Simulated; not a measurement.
## Quasiparticle gap of WS2 (layers cut from the bulk crystal)

How far does one-shot GW move the PBE gap of WS2 (layers cut from the bulk crystal)?

Main program and level: unnamed code; PBE, then G0W0 on it, plane waves, PAW.

**1. Starting point**

The cell holds 3 atoms: 2 S and 1 W. Its edges and angles: a = 3.160 Å, b = 3.160 Å, c = 29.500 Å, α = 90.0°, β = 90.0°, γ = 120.0°. It derives from WS2. Vacuum lies along c.

The structure was relaxed with PBE-D3(BJ). The runs that relaxed it are not among those shown. Spin-orbit coupling is left out unless a step names it. The Coulomb interaction is cut off across the vacuum.

**2. Bands along the symmetry lines**

Levels along a band path and on the mesh show where this functional puts the band edges.

This step: DFT, PBE, plane waves, PAW; PAW set soft_1.

File input.yaml:

```yaml
crystal:
  lattice:
    - [3.1596916238, 0.0, 0.0]
    - [-1.5798458119, 2.7363732143, 0.0]
    - [0.0, 0.0, 29.5]
  atoms:
    - { symbol: S, position: [0.6666666667, 0.3333333333, 0.4465721937] }
    - { symbol: W, position: [0.3333333333, 0.6666666667, 0.5] }
    - { symbol: S, position: [0.6666666667, 0.3333333333, 0.5534278063] }
  periodic: [true, true, false]
kpoints:
  mp_grid: { grid: [9, 9, 1] }
  band_path:
    path:
      - [0, 0, 0]
      - [0.5, 0, 0]
      - [0.3333333333333, 0.3333333333333, 0]
      - [0, 0, 0]
    npoints: 10
hamiltonian:
  xc: pbe
  pseudopotentials: { kind: paw, paw: { folder: soft_1 } }
scf:
  occupations: { method: fermi_dirac, width: 0.02 }
  n_extra_bands: 5
output:
  eigenvalues: true
  write_density: true
  write_potential: true
  elf: true
  volumetric_format: npy
```

On the command line:

```
> dft run input.yaml --threads 2 --pin off --max-ram 73728MiB --backend cuda --events-out ev --progress --plain --runs-dir out --devices 1 --max-vram 13GiB
```

Numbers of over 12 decimals in the logs are rounded to 6 here.

Output:

```text
scf.n_extra_bands = 5 over 13 filled bands (N_el = 26.0): the run solves 18 bands
GPUs: using 1 of 1 available (devices: 1).
Engine: dft, x86_64-unknown-linux-gnu
Pseudopotentials: kind: paw
Pseudopotential: S, paw, valence charge 6, recommended cutoff 420 eV (normal), soft_1/S.paw
Pseudopotential: W, paw, valence charge 14, recommended cutoff 420 eV (normal), soft_1/W.paw
Functional definition: PBE
  parameter kappa = 0.804
  parameter beta = 0.066725
  exchange = pbe_x(kappa = kappa, mu = beta*pi^2/3)
  correlation = pbe_c(beta = beta)
device memory: the entry about to start is reckoned to put 1.6 GiB on a device that reports 71.2 GiB free (of which the cap on the GPU budget leaves the run 13.0 GiB)
GPU FFT provider: cuFFT
GPU libraries: cuBLAS 13.8.2, cuFFT 12.4.0, cuSOLVER 12.3.4
Crystal: 3 atoms, lattice volume = 255.060 Å³
Basis set: ecut = 420 eV, 4935 PW (Γ)
Bands: 18, of which v1, the nominal top of the filled ones, is band 13 counted from 1 (12 counted from 0)
Symmetry: 12 space group operations
Space group: P-6m2 (ITA 187), of the structure as read, at distance tolerance 6.3e-5 Å
k-points: 12 of 81 (time reversal used)
Non-local potential: S, projectors of the file, l = 0: 2, l = 1: 2, l = 2: 1
Non-local potential: W, projectors of the file, l = 0: 3, l = 1: 2, l = 2: 2, l = 3: 1
PAW form: soft (Blöchl's): semilocal exchange-correlation on the pseudo side does not see the compensation charge
PAW one-centre angular grid: S, 110 points (default); XC on 64 Gauss nodes
PAW one-centre angular grid: W, 590 points (default); XC on 64 Gauss nodes
Initial density: superposition of atomic densities (neutral atoms: chi_scale 0, normalization atom)
Initial wavefunctions: pseudopotential atomic-orbital guess
GPU buffer pool allocated for 115200 grid points (all kernels)
GPU transforms: local potential and band sums: pruned to the plane-wave sphere, on 24×24×200
Functional: x = pbe(κ = 0.804, μ = 0.219515), c = pbe(β = 0.066725)
SCF iter   1: F=—  HF=-12192.943647 eV  |F-HF|=—  |Δ(HF+E_count)|=         —  Δρ=2.16e-2  dr2=1.36e0  ethr=3.10e-3  ⟨swp⟩=19.8  Hψ=2609  notcnv=0
preconditioner: auto → none  [insulator: Δε(μ)=1.923 eV  Ē_g=9.702 eV  σ=0.020 eV  W_gap=1.00  n_scr=16 (ndim 8)  ℏωp=9.9 eV  f_vac=0.756  D(μ)=0.00/eV (n_scr^D=0)  ε∞_Penn≈2.0]
SCF iter   2: F=—  HF=-12192.563585 eV  |F-HF|=—  |Δ(HF+E_count)|=   3.80e-1  Δρ=9.20e-3  dr2=2.28e-1  ethr=3.10e-3  ⟨swp⟩=4.5  Hψ=653  notcnv=0  defer=12
SCF iter   3: F=—  HF=-12192.589959 eV  |F-HF|=—  |Δ(HF+E_count)|=   2.64e-2  Δρ=7.48e-3  dr2=4.08e-1  ethr=8.76e-4  ⟨swp⟩=4.3  Hψ=519  notcnv=0  defer=12
SCF iter   4: F=—  HF=-12192.526316 eV  |F-HF|=—  |Δ(HF+E_count)|=   6.36e-2  Δρ=3.42e-3  dr2=2.04e-2  ethr=8.76e-4  ⟨swp⟩=3.5  Hψ=446  notcnv=0  defer=12
SCF iter   5: F=—  HF=-12192.526101 eV  |F-HF|=—  |Δ(HF+E_count)|=   2.16e-4  Δρ=6.35e-4  dr2=1.94e-3  ethr=7.86e-5  ⟨swp⟩=3.5  Hψ=455  notcnv=0  defer=12
SCF iter   6: F=—  HF=-12192.525891 eV  |F-HF|=—  |Δ(HF+E_count)|=   2.09e-4  Δρ=2.47e-4  dr2=1.10e-4  ethr=7.45e-6  ⟨swp⟩=2.8  Hψ=395  notcnv=0  defer=12
SCF iter   7: F=—  HF=-12192.525845 eV  |F-HF|=—  |Δ(HF+E_count)|=   4.61e-5  Δρ=7.07e-5  dr2=3.07e-5  ethr=4.23e-7  ⟨swp⟩=3.8  Hψ=500  notcnv=0  defer=12
SCF iter   8: F=—  HF=-12192.525971 eV  |F-HF|=—  |Δ(HF+E_count)|=   1.25e-4  Δρ=2.18e-5  dr2=2.99e-6  ethr=1.18e-7  ⟨swp⟩=3.1  Hψ=372  notcnv=0  defer=12
SCF iter   9: F=-12192.525970 eV  HF=-12192.525970 eV  |F-HF|=7.61e-8  |Δ(HF+E_count)|=   5.26e-7  Δρ=4.85e-6  dr2=9.02e-8  ethr=3.85e-10  ⟨swp⟩=16.2  Hψ=1482  notcnv=0
SCF 1 converged in 9 iterations: F = -12192.525970 eV  dr2 = 9.02e-8
  greatest PAW one-centre occupation: 0.999 electrons in one spin orbital (limit 2), on the W atom at site 1 (counted from 0), in its partial waves of l = 0
device memory: the entry about to start is reckoned to put 1.6 GiB on a device that reports 65.4 GiB free (of which the cap on the GPU budget leaves the run 13.0 GiB)
NSCF: frozen V_eff on 31 k-points, pencils in batches of 32, up to order 80
WARN: The output density's exchange-correlation potential varies sharply where the density is thin. Do not read a vacuum level from v_tot or v_xc, or from such a field of the output density. On a cell that repeats whose density bears no net charge and no dipole along the vacuum's axis use v_es (v_loc + v_h of the components); under efield.dipole_correction with no amplitude use v_es + v_field, which holds any externa [...]
SCF converged after 9 iterations
Free energy (F): -12192.525970 eV
Harris-Foulkes:  -12192.525970 eV  (|F-HF|=7.61e-8)
Internal energy: -12192.525970 eV  (E = F + TS)
E sigma→0 (E₀):  -12192.525970 eV
Fermi energy:    -4.725506 eV
--- Per-component energies (eV) ---
  E_band       = -622.091715
  E_kinetic    = 634.159860
  E_local      = -43532.024067  (includes V_loc(G=0)·N_el)
  E_nonlocal   = 43.788459
  E_hartree    = 21405.270715
  E_xc         = -445.877981
  E_vxc        = -397.318762  (∫ρ·V_xc dr)
  E_paw        = -9794.686430  (= ΣΔE_a)
  E_vpaw       = -181.245435  (= ΣTr[D̂ρ^β])
  E_aug_tail   = 0.000155  (compensation charges beyond the density's cutoff)
  E_ewald      = 19496.843319
  E_smearing   = -0.000000  (= −TS)
  E_closure    = -0.000000  (closes the sum)
  Σ components = -12192.525970   (vs F -12192.525970, Δ=0.00e0)
--- Band table (eV; the first three rows and the last of 12) ---
  k-point 0: bands = [... 9 lower, -7.8798, -7.2534, -7.2534, -5.8176, -2.7463, -2.7463, -2.6148, -2.6148, ... 1 higher]
  k-point 1: bands = [... 9 lower, -8.2987, -7.5651, -7.0600, -5.9176, -3.0750, -2.8804, -2.7884, -2.3824, ... 1 higher]
  k-point 2: bands = [... 9 lower, -8.1894, -7.7856, -7.2773, -6.4191, -3.4318, -3.0670, -2.6310, -1.6886, ... 1 higher]
  k-point 11: bands = [... 9 lower, -9.5819, -8.9741, -8.1157, -5.6854, -3.7656, -2.3916, -1.6130, -0.0453, ... 1 higher]
```

The job ended after 11 s (1 × NVIDIA H100 80GB HBM3 (shared by 6 runs) with 2 threads of AMD EPYC 7R13 (Zen 3), shared host; peak memory 0.96 GiB; 3.1 s of CPU time).

Reading the cycles: dr2 is the Hartree energy of the density residual (eV), the measure of convergence; HF is the Harris–Foulkes estimate of the energy, which meets the free energy F at convergence.

This step gave:

* filled bands: 13
* gap: 1.920 eV
* valence top at: K
* conduction bottom at: K
* least direct gap: 1.920 eV
* cell height: 29.5 Å
* thickness between outer atoms: 3.152 Å
* ionisation potential (top face): 5.685 eV
* electron affinity (top face): 3.766 eV

Over mesh and path the gap is 1.920 eV, direct, at k = (0.333, 0.333, 0.000). The program's warnings for this run: xc potential rough in thin density.

The electronic bands at the labelled points (eV, zero at the top of the highest nominally filled band):

| point | band 10 | band 11 | band 12 | band 13 | band 14 | band 15 | band 16 | band 17 |
| --- | --- | --- | --- | --- | --- | --- | --- | --- |
| Γ | -2.19 | -1.57 | -1.57 | -0.13 | 2.94 | 2.94 | 3.07 | 3.07 |
| halfway | -2.66 | -1.95 | -1.69 | -0.90 | 2.28 | 2.58 | 3.20 | 4.15 |
| M | -3.40 | -2.19 | -1.22 | -0.95 | 2.95 | 3.37 | 4.05 | 4.75 |
| halfway | -3.47 | -2.80 | -2.20 | -0.43 | 2.62 | 3.64 | 3.81 | 4.83 |
| K | -3.90 | -3.29 | -2.43 | 0.00 | 1.92 | 3.29 | 4.07 | 5.64 |
| halfway | -3.48 | -2.25 | -1.38 | -0.88 | 2.00 | 2.83 | 3.02 | 4.59 |
| Γ | -2.19 | -1.57 | -1.57 | -0.13 | 2.94 | 2.94 | 3.07 | 3.07 |

Valence density in the ca plane at fractional y = 0.333, with atoms of S within 0.2 Å of it. It is the smooth field of the valence electrons, not physical close to the nuclei.

Ten even steps from '0' (0.0 e/Å³) to '9' (1.1 e/Å³), each cell a mean:
```
00000000000000000136775333467752000000000000
00000000000000000279797322598894100000000000
00000000000000000387277322684495100000000000
00000000000000000269897322588884100000000000
00000000000000000135664333456641000000000000
00000000000000000011223465322210000000000000
00000000000000000001112586321100000000000000
00000000000000000012333454333210000000000000
```
Columns run along c (16.0 Å, from fractional 0.20 to 0.74 of the cell), rows up along a (3.2 Å). Atoms in or near the plane, at fractional coordinates: S at (0.45, 0.67), S at (0.55, 0.67).

ELF in the ca plane at fractional y = 0.333, with atoms of S within 0.2 Å of it. It is the smooth field of the valence electrons, not physical close to the nuclei.

Values, 5 rows by 16 columns, each cell a mean:
```
0.00 0.00 0.00 0.00 0.02 0.34 0.83 0.72 0.45 0.47 0.72 0.82 0.33 0.02 0.00 0.00
0.00 0.00 0.00 0.00 0.04 0.53 0.90 0.24 0.48 0.49 0.24 0.90 0.51 0.04 0.00 0.00
0.00 0.00 0.00 0.00 0.02 0.35 0.82 0.70 0.45 0.46 0.70 0.82 0.33 0.02 0.00 0.00
0.00 0.00 0.00 0.00 0.00 0.04 0.26 0.43 0.27 0.27 0.43 0.25 0.04 0.00 0.00 0.00
0.00 0.00 0.00 0.00 0.00 0.03 0.24 0.41 0.25 0.25 0.42 0.23 0.03 0.00 0.00 0.00
```
Columns run along c (16.0 Å, from fractional 0.20 to 0.74 of the cell), rows up along a (3.2 Å). Atoms in or near the plane, at fractional coordinates: S at (0.45, 0.67), S at (0.55, 0.67).

**3. G0W0 on the 9×9×1 mesh**

G0W0 replaces the xc potential by a self-energy built once from the orbitals of the start. Levels are corrected in the window of bands that the input names, at points of the mesh.

This step: G0W0 on PBE, plane waves, PAW; PAW set soft_1.

input.yaml, the sections that differ from step 2:

```yaml
kpoints:
  mp_grid: { grid: [9, 9, 1] }
scf:
  occupations: { method: fixed }
  convergence: { dr2_threshold: 1.0e-10 }
gw:
  n_empty_bands: 339
  ecut_chi: 70.0
  qp_bands: [v2, c2]
  qp_kpoints: band_edges
  screening: { model: contour_deformation }
# crystal, hamiltonian: as in step 2
# output: removed
```

Output:

```text
GPUs: using 1 of 1 available (devices: 1).
[...]
GPU FFT provider: cuFFT
GPU libraries: cuBLAS 13.8.2, cuFFT 12.4.0, cuSOLVER 12.3.4
Crystal: 3 atoms, lattice volume = 255.060 Å³
Basis set: ecut = 420 eV, 4935 PW (Γ)
Bands: 17, of which v1, the nominal top of the filled ones, is band 13 counted from 1 (12 counted from 0)
Symmetry: 12 space group operations
[...]
k-points: 12 of 81 (time reversal used)
[...]
GPU buffer pool allocated for 115200 grid points (all kernels)
[...]
SCF iter   1: F=—  HF=-12192.942532 eV  |F-HF|=—  |Δ(HF+E_count)|=         —  Δρ=2.15e-2  dr2=1.36e0  ethr=3.10e-3  ⟨swp⟩=7.8  Hψ=1484  notcnv=0  defer=17
[...]
SCF iter  12: F=-12192.525970 eV  HF=-12192.525970 eV  |F-HF|=3.64e-12  |Δ(HF+E_count)|=  3.80e-10  Δρ=8.44e-8  dr2=2.16e-11  ethr=1.00e-12  ⟨swp⟩=12.0  Hψ=1663  notcnv=0
SCF 1 converged in 12 iterations: F = -12192.525970 eV  dr2 = 2.16e-11
[...]
NSCF: frozen V_eff on 12 k-points, pencils in batches of 32, up to order 68
the band table was solved once the SCF had ended and its energy, with any forces and stress, was formed, with the checks that follow a solve (1952 applications of the Hamiltonian). They found nothing against the state; the energy, forces and stress were not computed again (output.eigenvalues in the input reference)
[...]
NSCF: frozen V_eff on 12 k-points
G₀W₀ screening: q 1/12
[... further progress lines ...]
[...]
SCF converged after 12 iterations
Free energy (F): -12192.525970 eV
[...]
Internal energy: -12192.525970 eV  (E = F + TS)
E sigma→0 (E₀):  -12192.525970 eV
Fermi energy:    -5.685149 eV
[...]
--- Band table (eV; the first three rows and the last of 12) ---
  k-point 0: bands = [... 9 lower, -7.8795, -7.2531, -7.2531, -5.8174, -2.7460, -2.7460, -2.6145, -2.6145]
  k-point 1: bands = [... 9 lower, -8.2984, -7.5648, -7.0597, -5.9174, -3.0747, -2.8801, -2.7881, -2.3822]
  k-point 2: bands = [... 9 lower, -8.1891, -7.7853, -7.2769, -6.4189, -3.4316, -3.0667, -2.6307, -1.6883]
  k-point 11: bands = [... 9 lower, -9.5816, -8.9738, -8.1155, -5.6851, -3.7654, -2.3914, -1.6128, -0.0451]
--- G₀W₀: contour deformation, 6 samples at zero and on the imaginary axis and 3 off it, 81 q-points, 339 empty bands' worth ---
  eigenvalues of the whole cell's RPA ε∞ on this k-mesh (on a slab, of 1 + 4πα/V) = 1.1677, 3.6207, 3.6207; static W/v taken at q = 0 is 0.490893
  gw.qp_kpoints: band_edges: 10 of 12 stored k-points solved, in 1 pass; an edge of the gap read off the rows below is read off those points alone
    valence top: of the k-points left out ik 8 came nearest to being solved in a further pass, in band 13 (counted from 1, as in the quasiparticle table): it holds the edge there only if its correction is more favourable than any solved in that band by at least 0.578 eV; those differ by 0.174 eV
    conduction bottom: of the k-points left out ik 7 came nearest to being solved in a further pass, in band 14 (counted from 1, as in the quasiparticle table): it holds the edge there only if its correction is more favourable than any solved in that band by at least 0.550 eV; those differ by 0.152 eV
    ik  band        ε_KS         Σx   Σc(E_QP)       V_xc       Z   E_QP_lin       E_QP  E_QP is
     0    12     -7.2531   -20.2135     1.6940   -18.3076  0.7373    -7.4661    -7.4651  root
     0    13     -5.8174   -18.1773     0.8771   -17.0576  0.7412    -6.0612    -6.0600  root
     0    14     -2.7460   -13.6910    -3.8851   -18.3336  0.7409    -1.9732    -1.9885  root
     0    15     -2.7460   -13.6910    -3.8851   -18.3336  0.7409    -1.9732    -1.9885  root
     1    12     -7.0597   -18.7594     2.0886   -16.2950  0.7380    -7.4388    -7.4354  root
     1    13     -5.9174   -18.5674     0.9460   -17.3941  0.7396    -6.1457    -6.1447  root
     1    14     -3.0747   -13.1495    -3.5973   -17.3976  0.7380    -2.4125    -2.4240  root
     1    15     -2.8801   -13.6185    -3.9269   -18.2931  0.7464    -2.1181    -2.1325  root
     2    12     -7.2769   -18.2572     2.3993   -15.4066  0.7315    -7.7337    -7.7282  root
     2    13     -6.4189   -18.9758     1.1838   -17.5711  0.7344    -6.6408    -6.6397  root
     2    14     -3.4316   -12.7979    -3.5472   -16.9503  0.7452    -2.8172    -2.8263  root
     2    15     -3.0667   -14.4398    -3.7073   -18.8435  0.7337    -2.3570    -2.3702  root
     3    12     -7.2351   -19.5397     2.1269   -17.1091  0.7328    -7.5412    -7.5388  root
     3    13     -6.9261   -18.5843     1.4229   -16.8946  0.7307    -7.1948    -7.1929  root
     3    14     -3.1033   -13.5779    -3.8545   -18.0725  0.7381    -2.4518    -2.4633  root
     3    15     -3.0672   -15.3963    -3.9652   -20.0805  0.7328    -2.3338    -2.3483  root
     4    12     -6.9354   -19.0723     2.1041   -16.6435  0.7371    -7.2626    -7.2601  root
     4    13     -6.7210   -18.1319     1.4950   -16.3004  0.7390    -7.0602    -7.0575  root
     4    14     -2.7946   -16.5222    -4.3204   -21.5904  0.7264    -2.0295    -2.0469  root
     4    15     -2.4846   -14.7948    -4.3366   -19.8048  0.7225    -1.7945    -1.8112  root
     5    12     -6.9415   -18.5893     2.2301   -15.9511  0.7378    -7.3537    -7.3496  root
     5    13     -6.2144   -19.0485     1.0987   -17.7375  0.7361    -6.4277    -6.4268  root
     5    14     -3.4633   -12.8879    -3.4678   -16.9714  0.7447    -2.8384    -2.8477  root
     5    15     -3.0074   -14.0047    -3.7370   -18.4246  0.7345    -2.3117    -2.3246  root
     6    12     -7.1930   -18.7508     2.4032   -15.9267  0.7317    -7.6186    -7.6140  root
     6    13     -6.6151   -19.3854     1.3189   -17.8546  0.7323    -6.8280    -6.8270  root
     6    14     -3.6077   -13.2553    -3.5051   -17.3796  0.7464    -2.9795    -2.9885  root
     6    15     -2.8760   -14.7366    -4.0466   -19.4785  0.7308    -2.1661    -2.1807  root
     9    12     -7.4151   -19.0690     2.5369   -16.1140  0.7263    -7.8381    -7.8333  root
     9    13     -6.4555   -19.2775     1.1956   -17.8805  0.7348    -6.6577    -6.6568  root
     9    14     -3.3963   -13.5212    -3.5219   -17.6509  0.7450    -2.7795    -2.7886  root
     9    15     -2.4624   -16.2573    -4.5410   -21.5400  0.7185    -1.6999    -1.7207  root
    10    12     -7.8654   -19.4076     2.7146   -16.2789  0.7153    -8.2851    -8.2795  root
    10    13     -6.0678   -18.7877     0.8332   -17.7604  0.7415    -6.2626    -6.2619  root
    10    14     -3.2676   -15.7411    -3.6621   -20.0722  0.7373    -2.5873    -2.5987  root
    10    15     -2.1892   -12.4888    -4.2410   -17.4597  0.7391    -1.4432    -1.4593  root
    11    12     -8.1155   -19.8636     2.8254   -16.6436  0.7062    -8.5156    -8.5100  root
    11    13     -5.6851   -18.8194     0.5074   -18.1494  0.7446    -5.8481    -5.8477  root
    11    14     -3.7654   -15.8388    -3.4053   -19.9091  0.7453    -3.0910    -3.1005  root
    11    15     -2.3914   -12.1305    -4.1599   -17.0045  0.7429    -1.6627    -1.6772  root
```

It took 49 s on 1 × NVIDIA H100 80GB HBM3 (shared by 6 runs) with 2 threads; peak memory 1.7 GiB; 63 s of CPU time.

This step gave:

- bands summed: 352
- plane waves in the screening matrix: 329
- q-points in the mesh: 81
- G0W0 gap over the corrected points: 2.747 eV
- k of the valence top: 0.3333, 0.3333, 0
- k of the conduction bottom: 0.3333, 0.3333, 0
- starting gap on the mesh: 1.920 eV
- Z at the valence top: 0.7446
- Z at the conduction bottom: 0.7453
- least direct G0W0 gap over the corrected points: 2.747 eV

Over 10 of 12 irreducible mesh points the G0W0 gap is 2.747 eV, direct, at k = (0.333, 0.333, 0.000). The PBE gap of this run on the mesh is 1.920 eV. The two states that bound the G0W0 gap lie that far apart at the start, so the correction of the gap is 2.747 − 1.920 = +0.827 eV.

Labels follow the order of the start: v1 is the top filled band, c1 the lowest empty one; levels that stay degenerate share a row, the window can cut a multiplet, doubted levels are not marked in this list, bands outside the window were not corrected, and the list may be a part of the corrected levels. Levels before and after the correction, in eV, zero at the valence-band top of each column:

|  | conduction bottom | valence top |
| --- | --- | --- |
| Kohn-Sham | 1.92 | 0.00 |
| G0W0 | 2.75 | 0.00 |

|  | level | occupation | energy (eV) |
| --- | --- | --- | --- |
| Kohn-Sham | (0.333 0.333 0) v2 | 2 | -2.430 |
| Kohn-Sham | (0.333 0.333 0) v1 | 2 | 0.000 |
| Kohn-Sham | (0.333 0.333 0) c1 | 0 | 1.920 |
| Kohn-Sham | (0.333 0.333 0) c2 | 0 | 3.294 |
| G0W0 | (0.333 0.333 0) v2 | 2 | -2.662 |
| G0W0 | (0.333 0.333 0) v1 | 2 | 0.000 |
| G0W0 | (0.333 0.333 0) c1 | 0 | 2.747 |
| G0W0 | (0.333 0.333 0) c2 | 0 | 4.170 |

The parts of the quasiparticle energy for the two states that bound the G0W0 gap, in eV on the run's own scale (QP = start + Σx + Σc − Vxc, with Σc at the quasiparticle energy):

| edge | k | band | start | Σx | Σc | Vxc | Z | QP |
| --- | --- | --- | --- | --- | --- | --- | --- | --- |
| valence top | (0.333, 0.333, 0.000) | 13 | −5.685 | −18.819 | 0.507 | −18.149 | 0.745 | −5.848 |
| conduction bottom | (0.333, 0.333, 0.000) | 14 | −3.765 | −15.839 | −3.405 | −19.909 | 0.745 | −3.100 |

(Part 1 of 2 ends here.)

[Paths, hosts, dates, memory and timing lines, banners, echoed tables and standing remarks are left out of the program output.]

[Logs are printed without paths, hosts, clocks, repeated set-up lines and the standing remarks that a program may print on its own settings, such as how far it seeks lower states.]

[Runs of the session that timed out or met a known fault of the program may be left out.]

[Cells called generated may have been cut or substituted from an entry of the Crystallography Open Database or the Materials Project.]

[Hosts, paths, dates, database ids (printed as entryN), source tags and the programs' standing remarks are cut or masked in the printed files.]
